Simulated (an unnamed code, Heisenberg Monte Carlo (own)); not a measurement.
# LuFe2Si2: the spin model worked by hand

Given the computed couplings of LuFe2Si2, work out by hand what they imply, and check the program's own numbers.

Method: PBE; plane-wave spin-polarised DFT, collinear, default PAW files, exchange couplings from one run's states, in the unnamed code.

In doubt: couplings from runs with rigid moments are approximate, which bears on exchange couplings and what follows from them; warnings of the run leave room for a lower electronic state (unnamed code), so energies may not be the lowest and differences between runs may mislead.

## Step 1: Set-up

The structure is tetragonal, space group I4/mmm (No. 139). Conventional cell: a = 3.841 Å, b = 3.841 Å, c = 9.727 Å, α = 90.00°, β = 90.00°, γ = 90.00°. Lu has 8 Si at 2.98 Å and 8 Fe at 3.10 Å nearest. Fe has 4 Si at 2.27 Å and 4 Fe at 2.72 Å and 4 Lu at 3.10 Å nearest. Nearest to Si lie 4 Fe at 2.27 Å and 1 Si at 2.45 Å and 4 Lu at 2.98 Å. Farther neighbours are not listed.

## Step 2: What the run gave

File input.yaml:

```yaml
crystal:
  lattice:
    - [-3.8410256262, 3.8410256262, 9.7274954058]
    - [0.0, 0.0, 9.7274954058]
    - [0.0, 3.8410256262, 0.0]
  atoms:
    - { symbol: Lu, position: [0.0, 0.0, 0.0] }
    - { symbol: Lu, position: [0.5, 0.0, 0.0] }
    - { symbol: Fe, position: [0.0, 0.25, 0.5], spin: 0.6 }
    - { symbol: Fe, position: [0.5, 0.25, 0.5], spin: -0.6 }
    - { symbol: Fe, position: [0.5, 0.75, 0.5], spin: 0.6 }
    - { symbol: Fe, position: [0.0, 0.75, 0.5], spin: -0.6 }
    - { symbol: Si, position: [0.0, 0.37384097, 0.0] }
    - { symbol: Si, position: [0.5, 0.37384097, 0.0] }
    - { symbol: Si, position: [0.0, 0.62615903, 0.0] }
    - { symbol: Si, position: [0.5, 0.62615903, 0.0] }
magnetization:
  spin_polarized: true
kpoints:
  mp_grid: { grid: [7, 14, 14] }
  band_path:
    path:
      - [0.0, 0.0, 0.0]
      - [0.5, 0.0, 0.5]
      - [0.0, 0.0, 0.5]
      - [0.0, 0.0, 0.0]
      - [0.5, 0.5, 0.0]
      - [1.0, 0.5, 0.5]
      - [0.5, 0.5, 0.5]
    npoints: 11
hamiltonian:
  xc: pbe
scf:
  occupations: { method: fermi_dirac, width: 0.1 }
  lower_state_search: "off"
output:
  write_bands: true
  eigenstates:
    nscf_kmesh: { grid: [7, 14, 14] }
    top_band: c130
    exchange_couplings: { magnetic: [{ species: Fe }] }
checkpoint:
  read: ground.run
```

Started as:

```bash
$ dft run input.yaml --threads 4 --pin off --max-ram 8192MiB --backend cpu --events-out ev --progress --plain --runs-dir out
```

Numbers of over 12 decimals in the logs are rounded to 6 here.

Output:

```text
[...]
k-point 0 ↑: bands = [... 61 lower, 15.1566, 15.2179, 15.5784, 15.8605, 15.8605, 15.9051, 16.0638, 16.5433, ... 11 higher]
  k-point 1 ↑: bands = [... 61 lower, 15.0839, 15.1792, 15.3348, 15.7267, 15.8431, 16.1851, 16.3207, 16.6235, ... 11 higher]
  k-point 2 ↑: bands = [... 61 lower, 14.9031, 15.1082, 15.1577, 15.5320, 15.6786, 16.3168, 16.5928, 16.7366, ... 11 higher]
  k-point 143 ↓: bands = [... 61 lower, 14.3299, 14.7359, 14.7359, 15.6688, 15.6688, 16.0825, 16.0825, 16.1546, ... 11 higher]
[key lines of the parts left out:]
SCF converged after 3 iterations
Magnetization: 0.0000 μB (65.0000 up, 65.0000 down)
Free energy (F): -49936.692899 eV
Fermi energy:    15.425128 eV
```

Wall time 4.6 min (4 threads of Intel Xeon Platinum 8375C at 2.90GHz (Ice Lake), shared host); peak memory 4.3 GiB.

No rotation is typed; constrained moments failed or did not fit here, and the run fell back to rigid ones.

This run about the antiferromagnetic state, at rigid moments, gave the couplings below. The convention is E = −Σ J_ij e_i·e_j over ordered pairs of unit vectors, so every pair counts twice and J > 0 favours parallel moments. The Fe atoms that carry the moments see the same couplings, so one of them stands for all; s is +1 for neighbours whose moment is parallel in this state and −1 for opposed ones.

| distance (Å) | neighbours z | s | J (meV) |
| --- | --- | --- | --- |
| 2.72 | 4 | +1 | 4.54 |
| 3.84 | 4 | +1 | -0.277 |
| 4.86 | 2 | -1 | -0.107 |
| 5.43 | 4 | +1 | 0.385 |
| 5.57 | 8 | -1 | -0.207 |
| 6.07 | 8 | +1 | 0.0184 |
| 6.20 | 4 | -1 | -0.125 |
| 6.20 | 4 | -1 | 0.167 |

Shells beyond 6.20 Å are left out: from this cut on the running sum stays, over the next shells, within 2.5 % of the sum out to 9.7 Å, so closeness to the program's value is partly built in; the exercise shows the formula.

## Step 3: Mean-field temperature

In mean field each spin sees h = 2 J₀ m along its own direction, with J₀ = Σ z s J (the 2 comes from counting each pair twice). For classical unit spins m = coth x − 1/x with x = h/k_BT, which is x/3 for small x, so order sets in at k_BT = 2 J₀/3.

| distance (Å) | z × s × J | term (meV) | running J₀ (meV) | 2 J₀/3k_B (K) |
| --- | --- | --- | --- | --- |
| 2.72 | 4 × (+1) × (4.54) | 18.2 | 18.2 | 140 |
| 3.84 | 4 × (+1) × (-0.277) | -1.11 | 17.1 | 132 |
| 4.86 | 2 × (-1) × (-0.107) | 0.214 | 17.3 | 134 |
| 5.43 | 4 × (+1) × (0.385) | 1.54 | 18.8 | 145 |
| 5.57 | 8 × (-1) × (-0.207) | 1.66 | 20.5 | 158 |
| 6.07 | 8 × (+1) × (0.0184) | 0.147 | 20.6 | 159 |
| 6.20 | 4 × (-1) × (-0.125) | 0.5 | 21.1 | 163 |
| 6.20 | 4 × (-1) × (0.167) | -0.668 | 20.4 | 158 |

With k_B = 0.08617 meV/K: T = 2 × 20.44 / (3 × 0.08617) = 158 K. The program, summing all shells, gives 157 K.

## Step 4: A check against total energies

The energy of a collinear order is −Σ z s J a spin, with the signs s of that order. Summed by program over every pair out to 9.7 Å, against the free energies of self-consistent runs at a smearing of 0.1 eV (meV a magnetic atom, above «antiferro q=(1/2,1/2,1/2) +−+−»; q in fractions of the reciprocal vectors of the smallest cell):

| typed order | from the couplings | self-consistent | largest moment (μB) |
| --- | --- | --- | --- |
| ferro ++ | 4.08 | 3.80 | 0.59 |
| antiferro q=(0,0,1/2) +−+− | 18.7 | 9.94 | 0.48 |

## Step 5: Outcome

```json
{
 "J₀ from the table": "20.4 meV",
 "mean-field temperature by hand": "158 K",
 "mean-field temperature of the program": "157 K"
}
```

What this shows: The table gives J₀ = 20.4 meV and a mean-field temperature of 158 K, 0.85 % from the program's value. Summed by distance, the neighbours at 2.72 Å support the order most, with 18.2 meV. The negative terms, 2 of 8, work against the order and lower J₀ by 1.78 meV together. The couplings miss the energies of the other orders by up to 88 %; leaving out the last 1 Å of pairs moves the sums by up to 0.564 meV. Fluctuations lower the estimate: 90.8 K by Tyablikov, 101 K by Monte Carlo (own code), smoothed heat-capacity peak and 111 K by its susceptibility peak, against 157 K in mean field.

**Limits.** This exercise is set only for crystals whose listed pairs give the program's mean-field value within 4 %, so that agreement is no test of the method. Temperatures are for classical spins of fixed length. Couplings at rigid moments can miss size and sign. Moments collapsed or turned in other starts, so a Heisenberg model is a rough guide here. The cell is a computed entry of a database, at its computed volume; whether it is the phase that this substance takes at low temperature was not checked, so the results belong to this structure alone. The program's own search for lower states was off in the run that this rests on.

[Logs and program files are shortened in this print: banners, set-up blocks, solver, clock and traceback lines can be left out without a mark of their own.]

[Logs are printed without paths, hosts, clocks, repeated set-up lines and the standing remarks that a program may print on its own settings, such as how far it seeks lower states.]

[Hosts, paths, dates, database ids (printed as entryN), source tags and the programs' standing remarks are cut or masked in the printed files.]

[Where a cell is said to come from a database of computed structures, the database is the Materials Project.]
